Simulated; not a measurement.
# Angle-resolved view of monolayer SnO, strain +4 %, part 2 of 2

How far below the vacuum do the levels of monolayer SnO, strain +4 % lie, and where along the normal do they sit? Spin–orbit coupling is left out of the bands unless a step names it.

DFT, PBEsol, plane-wave PAW, scalar-relativistic; PAW set soft_1.

So far, gap on the k-mesh (eV): step 2 (relaxation) 2.36.

## Step 3: Bands by layer (continued)

A(k,E), total over k along the path and E. Zero: valence-band maximum.

Ten even steps from '_' (0.04 eV⁻¹) to '@' (4.44 eV⁻¹), each cell a mean:
```
....--******====----++**++--==--::::::....::::--++@@@@======
==--..::==******##%%##**====++==========----==--======++****
::----::..::----------::==++--::::::::::------++--....::----
____::--::::________..--**==::____________..----==--::::____
::--==++==..________::==::::----........::::..__..====..____
==--::..::==::....----..____..--========::..__..::::--==::..
__________..--====::______________......::::::::..____..====
____________________________________________________________
____________________________________________________________
____________________________________________________________
__....::::::::::::::::....________________..::::::::::::::::
==--..................::::--==--========::::..__________....
..::::::..::::::::::::::::--==++==========::....______..::::
______..................::::......--------==------::::::....
____..::------::----==--..____::::........::==----------::::
..::====--::::::::::..::::----..____________..::::::----::::
**==::..______....______::--::::::::::::....::--==::........
++==--......::::::....::..____..::------====::....::::::::::
__..--==**++==----++--......::::..________..::::::--====----
____..----::--------==--::..__________________..----::::----
..::::..____________..::..__________________..::____________
==--....______________..::________________..::______________
```
Columns: k along the path (Å⁻¹) from 0 to 3.07 (not evenly spaced); rows upwards: E (eV) from -6.49 to 6.05.

A(k,E), top over k along the path and E. Zero: valence-band maximum.

Ten even steps from '_' (0.01 eV⁻¹) to '@' (1.29 eV⁻¹), each cell a mean:
```
....::++****======--++++==------::::::....::::--++@@@@++====
--::..::====++**##%%####++++++++++++++++====++==++++--==++**
..::--::..::==------==--++++==--::::::::======**==....::----
__..::----::________..==**==--..________..::======--::--..__
::--++++==..________::--::--====::......----..__..====..____
++==::..::--::....::--______::==********--......::------....
__________..::----::____________........::----::..____..----
____________________________________________________________
____________________________________________________________
____________________________________________________________
__....::::::::............________________..::::::::::::::..
==--....____________......::::::----------::..______________
..::::..__________________..--====--------::....____________
______..______________..::::..____........::::::::....______
________......__....::::..__________________________________
____..........____..........________________________________
....______________________..............____......__________
::....______::--::..____________........::::..______..::----
____....::::......::..____......____________......::::......
______......______..::....______________________::......____
__....________________..______________________..____________
::::..__________________..__________________________________
```
Columns: k along the path (Å⁻¹) from 0 to 3.07 (not evenly spaced); rows upwards: E (eV) from -6.49 to 6.05.

A(k,E), middle over k along the path and E. Zero: valence-band maximum.

Ten even steps from '0' (0.02 eV⁻¹) to '9' (2.11 eV⁻¹), each cell a mean:
```
000111000011123210001212222100
421011011112123111111231110001
233100000000231100001123100000
002210000002321000000012320000
112330000023101100000000022000
110024211331000011110000013421
000001344200000000000000000134
000000000000000000000000000000
000000000000000000000000000000
000000000000000000000000000000
001122222221100000000011122222
321111111122344445532110000011
112223444444444444455211001244
001222222111211124445743333322
001244444553101432223475544444
245544444322345210000014334444
973100111001343333321124631111
765211212123210123334421143221
124787545652122210000122235654
001334555564210000000001433455
122100000013100000000012100000
531100000001200000000120000000
```
Columns: k along the path (Å⁻¹) from 0 to 3.07 (not evenly spaced); rows upwards: E (eV) from -6.49 to 6.05.

Peaks of A(k,E) at the labelled points: for each region the eleven nearest the zero at most, each over 6 % of that point's highest, and the highest may be left out; weight and spread sum the levels within three half widths or 0.3 eV, so near peaks share levels. Peaks of the spectral function, the first 40 of 91 rows:

```tsv
point	weight on	E (eV)	A (1/eV)	weight near the peak	rms spread of levels (eV)
S	total	-6.25	3.219	2	0.004
S	total	-3.79	3.84	4	0.207
S	total	-3.41	3.84	4	0.207
S	total	-0.61	3.231	2	0.002
S	total	3.11	3.236	2	0.004
S	total	5.11	3.277	2	0.002
S	top	-6.25	0.587	0.366	0.004
S	top	-3.81	0.486	0.404	0.193
S	top	-3.45	0.304	0.404	0.193
S	top	-0.61	0.963	0.6	0.002
S	top	3.13	1.192	0.742	0.003
S	top	5.11	0.71	0.425	0.002
S	middle	-6.25	1.712	1.061	0.004
S	middle	-3.79	2.435	2.791	0.205
S	middle	-3.41	2.907	2.791	0.205
S	middle	-0.61	1.168	0.717	0.002
S	middle	3.11	0.71	0.431	0.004
S	middle	5.11	1.618	1.005	0.002
Γ	total	-4.85	2.867	2	0.08
Γ	total	-3.93	1.837	1	0
Γ	total	-2.85	1.825	1	0
Γ	total	-2.11	1.828	1	0
Γ	total	-1.15	1.769	1	0
Γ	total	-0.07	1.711	1	0
Γ	total	2.43	3.111	2	0.042
Γ	total	5.03	4.17	3	0.103
Γ	total	5.71	2.311	3	0.427
Γ	top	-4.83	0.225	0.137	0.08
Γ	top	-3.93	0.619	0.377	0
Γ	top	-2.85	0.103	0.041	0
Γ	top	-2.11	0.17	0.093	0
Γ	top	-1.13	0.072	0.027	0
Γ	top	-0.07	0.414	0.252	0
Γ	top	2.41	0.714	0.459	0.042
Γ	top	5.03	1.121	0.791	0.101
Γ	top	5.71	0.81	0.869	0.386
Γ	middle	-4.85	2.186	1.562	0.08
Γ	middle	-3.93	0.501	0.199	0
Γ	middle	-2.85	1.492	0.856	0
Γ	middle	-2.11	1.217	0.654	0
```

The DOS has structure finer than the step of the table below, so its rows give means over 2 eV, whole bins alone (the curve runs from -22.5 to 5.89 eV). Peaks (eV: height): total -20.3: 65.8; O 2p -4.9: 2.10, -4.0: 2.21, -3.3: 2.63, -2.3: 2.36; Sn 5s -6.7: 1.94, -1.2: 0.697, -0.6: 0.930, -0.1: 0.915; Sn 5p -0.1: 0.950, 3.1: 2.44, 3.5: 2.40, 5.1: 3.84; O 2s -20.6: 1.08, -17.7: 1.41, -17.3: 2.11, -16.8: 2.13.

Table of DOS by E, zero at the valence-band maximum; means over each step; values in states/eV/cell:

```tsv
E (eV)	total	O 2p	Sn 5s	Sn 5p	O 2s	Sn 4d
-20	10.00	0.0264	0.00525	0.0223	0.155	9.79
-18	1.22	0.00536	0.0713	0.169	0.869	0.105
-16	0.777	0.00201	0.00511	0.0558	0.637	0.0750
-14	0	0	0	0	0	0
-12	0	0	0	0	0	0
-10	0	0	0	0	0	0
-8	0.494	0.243	0.226	0.0162	0.00659	0.00139
-6	1.35	0.620	0.632	0.0367	0.0515	0.00310
-4	2.59	1.83	0.179	0.496	0.0437	0.0113
-2	2.17	1.58	0.223	0.322	0.0227	0.00799
0	1.40	0.652	0.363	0.365	0.00225	0.00129
2	0.582	0.0354	0.0293	0.436	0.0521	2.5e-4
4	2.44	0.345	0.134	1.61	0.115	0.00183
```

Sums over each group's atoms; a table of it gives point samples, which can step over narrow peaks. The DOS of the group by E, zero at the valence-band maximum; 7 of 8 lines; values in states/eV:

```tsv
E (eV)	layer 2: O 2p	layer 3: Sn 5s	layer 1: Sn 5s	layer 3: Sn 5p	layer 1: Sn 5p	layer 2: O 2s	layer 1: Sn 4d
-22	0	0	0	0	0	0	0
-21	1.0e-4	1.1e-4	1.1e-4	0.00138	0.00138	0.0298	0.146
-20	0.00690	9.7e-5	9.5e-5	4.3e-4	4.2e-4	0.00114	1.90
-19	0	8.4e-6	8.4e-6	6.1e-6	6.1e-6	7.3e-5	0
-18	0.00623	0.0576	0.0577	0.0949	0.0950	0.868	0.0473
-17	0.00842	0.0169	0.0169	0.132	0.132	1.79	0.112
-16	4.4e-5	1.1e-5	1.1e-5	4.7e-4	4.7e-4	0.0877	0.00480
-15	0	0	0	0	0	0	0
-14	0	0	0	0	0	0	0
-13	0	0	0	0	0	0	0
-12	0	0	0	0	0	0	0
-11	0	0	0	0	0	0	0
-10	0	0	0	0	0	0	0
-9	0	0	0	0	0	0	0
-8	0.244	0.113	0.113	0.0130	0.0130	0.00244	6.1e-4
-7	1.09	0.539	0.538	0.0214	0.0214	0.0358	0.00315
-6	0.277	0.140	0.140	0.00276	0.00276	0.0382	4.8e-4
-5	1.21	0.176	0.176	0.179	0.178	0.0694	0.00498
-4	2.06	0.0822	0.0823	0.293	0.293	0.0398	0.00557
-3	1.63	0.00867	0.00866	0.124	0.124	0.0239	0.00474
-2	1.25	0.0591	0.0589	0.0846	0.0845	0.0244	0.00381
-1	1.82	0.302	0.297	0.316	0.313	0.00998	0.00230
0	1.11	0.294	0.296	0.309	0.310	6.7e-4	0.00102
1	0	0	0	0	0	0	0
2	7.1e-6	2.2e-5	2.2e-5	1.0e-3	9.8e-4	3.4e-4	0
3	0.292	0.0645	0.0644	1.15	1.14	0.272	9.4e-4
4	0.191	0.0621	0.0635	0.463	0.466	0.0320	5.5e-4
5	0.711	0.137	0.137	1.53	1.53	0.0459	0.00138
```

Simulated valence spectra by photon energy, shown to 13 eV, since a deeper line would dwarf them at some energies; the 100 % can be that line's tail at the edge; this run's widths, added to any smearing of the DOS itself: Gaussian 0.15 eV, Lorentzian 0.2 eV plus 0.08 an eV of depth. Intensity against binding energy, zero at the valence-band maximum; values in % of the maximum within 13 eV:

```tsv
binding energy (eV)	21.2 eV	150 eV	1486.7 eV	8047.8 eV	9251.7 eV
-1.0	3.48	3.95	10.0	4.73	4.53
-0.5	7.27	7.77	15.2	9.79	9.60
0.0	54.3	54.7	79.6	77.5	77.4
0.5	58.0	59.2	96.4	96.7	96.7
1.0	85.5	86.2	93.7	85.8	85.5
1.5	64.6	65.5	67.6	56.1	55.7
2.0	71.7	72.4	47.8	28.2	27.5
2.5	99.8	99.8	53.9	26.1	25.1
3.0	92.7	91.9	51.7	23.9	22.8
3.5	91.1	89.9	57.0	29.2	28.0
4.0	90.8	91.3	71.6	45.0	43.8
4.5	80.9	82.7	75.3	50.9	49.8
5.0	57.2	61.5	68.1	49.8	49.2
5.5	29.1	35.9	56.2	46.3	46.4
6.0	27.4	35.6	63.1	57.2	57.7
6.5	38.0	48.6	87.2	87.9	89.1
7.0	37.3	46.7	85.0	85.5	86.6
7.5	22.4	28.2	57.1	50.1	50.5
8.0	13.0	16.8	41.4	29.8	29.7
8.5	6.35	9.02	31.3	15.9	15.5
9.0	3.55	5.87	28.5	10.5	9.92
9.5	2.38	4.69	28.7	8.60	7.90
10.0	1.75	4.19	30.3	7.89	7.09
10.5	1.36	4.03	32.7	7.76	6.85
11.0	1.10	4.08	35.8	7.97	6.95
11.5	-	4.29	39.8	8.45	7.30
12.0	-	4.68	44.6	9.20	7.89
12.5	-	5.27	50.6	10.2	8.73
```

Maxima picked by a test of local sharpness, so broad peaks and shoulders can be missing; peaks within 0.45 eV of a curve's cut are left out. Valence peaks, by row:

```tsv
photon energy (eV)	binding energy (eV)	height (% of the maximum within 13 eV)	main shell	its share (%)
21.2	6.74	41.64	O 2p	98.29
21.2	3.89	92.04	O 2p	94.04
21.2	3.24	96.52	O 2p	95.54
21.2	2.54	100	O 2p	96.92
21.2	1.04	86.62	O 2p	91.79
21.2	0.1396	66.36	O 2p	87.76
150	20.34	136.8	Sn 4d	89.23
150	17.14	79.77	O 2s	83.83
150	6.74	52.51	O 2p	76.22
150	3.94	91.92	O 2p	91.74
150	3.24	95.31	O 2p	94.6
150	2.54	100	O 2p	94.76
150	1.04	87.24	O 2p	89.11
150	0.1396	66.98	O 2p	85
1487	20.34	3160	Sn 4d	99.24
1487	6.74	94.29	Sn 5s	67.11
1487	4.34	76.29	Sn 5p	28.05
1487	2.54	54.1	O 2p	28.32
1487	1.09	94.74	Sn 5s	45.54
1487	0.5896	99.05	Sn 5s	51.18
1487	0.1896	100	Sn 5s	51.13
8048	20.34	544.9	Sn 4d	98.42
8048	6.74	97.25	Sn 5s	93.19
8048	4.84	52.73	Sn 5s	63.4
8048	4.34	51.9	Sn 5s	57.47
8048	2.54	26.14	Sn 5s	46.71
8048	1.09	86.55	Sn 5s	71.41
8048	0.5896	98.8	Sn 5s	73.49
8048	0.1896	100	Sn 5s	73.22
9252	20.34	448.8	Sn 4d	98.24
9252	6.74	98.6	Sn 5s	94.15
9252	4.84	51.93	Sn 5s	65.94
9252	4.34	50.85	Sn 5s	60.07
9252	2.54	25.16	Sn 5s	49.7
9252	1.09	86.31	Sn 5s	73.35
9252	0.5896	98.8	Sn 5s	75.26
9252	0.1896	100	Sn 5s	75
```

From the valence-band maximum. Planar mean, electrostatic potential against z:

```tsv
z (Å)	planar mean, electrostatic potential (eV)
0.0	5.16
0.5	5.16
1.0	5.16
1.5	5.16
2.0	5.16
2.5	5.16
3.0	5.16
3.5	5.15
4.0	5.15
4.5	5.15
5.0	5.12
5.5	5.04
6.0	4.72
6.5	3.65
7.0	-0.282
7.5	-2.59
8.0	-2.77
8.5	-6.20
9.0	-6.83
9.5	-4.42
10.0	-2.34
10.5	-2.46
11.0	2.09
11.5	4.31
12.0	4.92
12.5	5.09
13.0	5.14
13.5	5.15
14.0	5.16
14.5	5.16
15.0	5.16
15.5	5.16
16.0	5.16
16.5	5.16
17.0	5.16
17.5	5.16
```

The intensity has structure finer than the step of the table below, so its rows give means over 1 eV, whole bins alone (the curve runs from -22.5 to 1.39 eV). Peaks (eV: height): O K -6.7: 41.9, -2.5: 99.9, -1.0: 80.4; O K, E along x -6.8: 45.0, -2.5: 104, -1.1: 97.2; O K, E along y -6.8: 45.3, -2.5: 95.1, -1.1: 118; O K, E along z -6.7: 35.6, -3.4: 135, -0.1: 128.

Shapes are the site's partial DOS without matrix elements, which overweights lines from ligand s bands. Table of intensity by emission energy less the core level's binding energy, zero at the valence-band maximum; means over each step; values in % of the unpolarised maximum:

```tsv
emission energy less the core level's binding energy (eV)	O K	O K, E along x	O K, E along y	O K, E along z
-22	0.359	0.396	0.387	0.292
-21	0.789	0.879	0.858	0.629
-20	0.981	1.09	1.07	0.784
-19	0.568	0.643	0.641	0.420
-18	0.509	0.612	0.629	0.287
-17	0.513	0.621	0.651	0.267
-16	0.415	0.477	0.487	0.280
-15	0.394	0.435	0.431	0.317
-14	0.448	0.490	0.479	0.377
-13	0.554	0.607	0.588	0.466
-12	0.729	0.807	0.777	0.602
-11	1.04	1.17	1.12	0.821
-10	1.67	1.95	1.83	1.22
-9	3.63	4.60	4.15	2.12
-8	13.3	18.2	15.9	5.81
-7	35.2	40.2	39.5	25.8
-6	29.6	33.8	34.0	21.0
-5	53.9	55.8	56.2	49.7
-4	85.4	68.1	67.0	121
-3	94.7	87.1	81.3	116
-2	74.8	84.4	82.3	57.6
-1	69.6	80.0	95.6	33.1
0	37.3	17.5	18.2	76.0
```

Window up to 5.9 eV. Shell moments, by row:

```tsv
element	shell	occupied states an atom	centre of occupied part (eV)	rms width of occupied part (eV)	centre up to the window's top (eV)	rms width up to the window's top (eV)
Sn	5s	1.706	-4.97	3.986	-3.872	4.797
Sn	5p	1.482	-5.031	5.925	1.457	5.516
Sn	4d	9.995	-20.26	0.9473	-20.25	1.041
O	2s	1.788	-16.6	3.502	-14.76	6.692
O	2p	4.961	-3.487	2.4	-2.563	3.425
```

The spectra weight each projected shell by its atomic cross section (Dirac–Hartree–Slater) and angular factor, for linear light with the analyser at 54.7° from the polarisation. Broadening, on top of any smearing of the DOS itself: a Gaussian of 0.15 eV and a Lorentzian of 0.2 eV plus 0.08 times the binding energy (full widths), Fermi edge at 77 K. Each atom is damped by exp[−depth/(λ cos θ)], θ = 30° from the normal, λ from the universal curve. Curves are cut 10 eV under the photon energy, above any shell that the free atom's threshold puts out of reach, or at the lower edge of the window: 11.2 eV at 21.2 eV, 22.5 eV at 150 eV, 22.5 eV at 1486.7 eV, 22.5 eV at 8047.8 eV and 22.5 eV at 9251.7 eV. Dipole terms alone, which is rough above 3 keV; no background, satellites or final-state effects.

How the area divides among the shells (%):

```tsv
shell	21.2 eV	150 eV	1486.7 eV	8047.8 eV	9251.7 eV
Sn 5s	0.1	3.0	2.7	17.7	20.9
Sn 5p	5.6	1.0	1.4	5.1	5.5
Sn 4d	0.0	30.6	90.9	71.4	67.6
O 2s	0.0	22.7	4.2	5.6	5.8
O 2p	94.3	42.7	0.8	0.2	0.2
```

Cross sections used, in Mb an electron:

```tsv
shell	21.2 eV	150 eV	1486.7 eV	8047.8 eV	9251.7 eV
Sn 5s	0.0091	0.020	6.1e-4	2.4e-5	1.8e-5
Sn 5p	0.64	0.0077	3.7e-4	7.9e-6	5.4e-6
Sn 4d	-	0.036	0.0037	1.7e-5	1.0e-5
O 2s	-	0.15	9.4e-4	7.3e-6	4.8e-6
O 2p	2.7	0.098	6.3e-5	9.4e-8	5.3e-8
```

Regions along c: top from 9.7 to 14.0 Å, middle from 8.3 to 9.5 Å. The top region's edge passes close to a layer, so the weights are only a guide.

States with weight above 0.08 nearest the zero at S of the zone, within the window kept, -6.8 to 6.1 eV (levels that the program groups as degenerate share a row):

```tsv
E (eV)	weight, total	weight, top	weight, middle
-3.81	1.00	0.14	0.60
-3.81	1.00	0.14	0.60
-3.40	1.00	0.08	0.79
-3.40	1.00	0.05	0.79
-0.61	1.00	0.10	0.36
-0.61	1.00	0.50	0.36
3.11	1.00	0.14	0.22
3.12	1.00	0.61	0.21
5.10	1.00	0.13	0.50
5.11	1.00	0.29	0.50
```

States with weight above 0.08 nearest the zero at Γ of the zone, within the window kept, -6.8 to 6.1 eV (levels that the program groups as degenerate share a row):

```tsv
E (eV)	weight, total	weight, top	weight, middle
-4.93	1.00	0.06	0.79
-4.77	1.00	0.07	0.77
-3.93	1.00	0.38	0.20
-2.85	1.00	0.04	0.86
-2.10	1.00	0.09	0.65
-1.14	1.00	0.03	0.89
-0.07	1.00	0.25	0.41
2.38	1.00	0.25	0.41
2.46	1.00	0.21	0.49
4.99	1.00	0.13	0.04
```

States with weight above 0.08 nearest the zero at N of the zone, within the window kept, -6.8 to 6.1 eV (levels that the program groups as degenerate share a row):

```tsv
E (eV)	weight, total	weight, top	weight, middle
-4.05	1.00	0.17	0.51
-3.49	1.00	0.15	0.53
-1.85	1.00	0.02	0.91
-1.22	1.00	0.36	0.23
-0.71	1.00	0.01	0.93
-0.61	1.00	0.38	0.23
2.87	1.00	0.37	0.19
2.95	1.00	0.42	0.11
4.98	1.00	0.38	0.21
5.30	1.00	0.38	0.21
```

States with weight above 0.08 nearest the zero at P of the zone, within the window kept, -6.8 to 6.1 eV (levels that the program groups as degenerate share a row):

```tsv
E (eV)	weight, total	weight, top	weight, middle
-4.05	1.00	0.17	0.51
-3.49	1.00	0.15	0.53
-1.85	1.00	0.02	0.91
-1.22	1.00	0.36	0.23
-0.71	1.00	0.01	0.93
-0.61	1.00	0.38	0.23
2.87	1.00	0.37	0.19
2.95	1.00	0.42	0.11
4.98	1.00	0.38	0.21
5.30	1.00	0.38	0.21
```

The largest force component on a free atom is 0.037 eV/Å, a little over the usual target of 0.03 eV/Å.

## Step 4: What came out

```yaml
ionisation_potential: 5.16 eV
electron_affinity_kohn_sham: 2.80 eV
```

What this shows: The valence top of monolayer SnO, strain +4 % lies 5.16 eV below the vacuum and the lowest empty level 2.80 eV. The gap on the path is indirect, from a point between P and Γ to Γ. At 21.2 eV the valence spectrum has its highest listed peaks within 10.8 eV at 0.1 eV (O 2p), 1.0 eV (O 2p), 2.5 eV (O 2p), 3.2 eV (O 2p) and 3.9 eV (O 2p). At 1486.7 eV the valence spectrum has its highest listed peaks within 13 eV at 0.2 eV (Sn 5s), 0.6 eV (Sn 5s), 1.1 eV (mixed, Sn 5s leading), 4.3 eV (mixed, Sn 5p leading) and 6.7 eV (Sn 5s), and the deeper Sn 4d line at 20.3 eV is higher still (without the spin–orbit splitting that a measurement shows). The shell named is the one with most of the intensity, cross sections included, not always the one with most states there. In the main run, from 1486.7 eV towards hard X-rays the Sn 5s share grows by 18 points, as its cross section falls more slowly with photon energy than those of the shells it gains on. The strain counts from the parent's lattice, not from this functional's own. Where the k-mesh misses a band edge that the path finds, ionisation potential and affinity are moved to the path's edges (step: bands). Semilocal functionals put filled localised shells such as Sn 4d too near the top of the filled states. Spin–orbit coupling is left out, which matters for the heavy atoms here. The affinity uses the Kohn–Sham gap, which is too small, so the true affinity is lower and the true ionisation potential usually higher.

What the underlying runs cost (SnO, 4 atoms, cutoff 420 eV), all on 4 threads of Arm Neoverse V1, shared host:

| run | level | k-mesh | wall time |
| --- | --- | --- | --- |
| relaxation of atoms | PBEsol+D3(BJ) | 6×6×1 | 11 s |
| SCF, states at listed k-points and DOS | PBEsol | 8×8×1 | 13 s |

[Logs are printed without paths, hosts, clocks, repeated set-up lines and the standing remarks that a program may print on its own settings, such as how far it seeks lower states.]

[Hosts, paths, dates, database ids (printed as entryN), source tags and the programs' standing remarks are cut or masked in the printed files.]

[Maps of the electrostatic potential energy from the program leave out the sawtooth potential of an applied field or a dipole correction, so their vacuum need not be flat; work functions include it.]
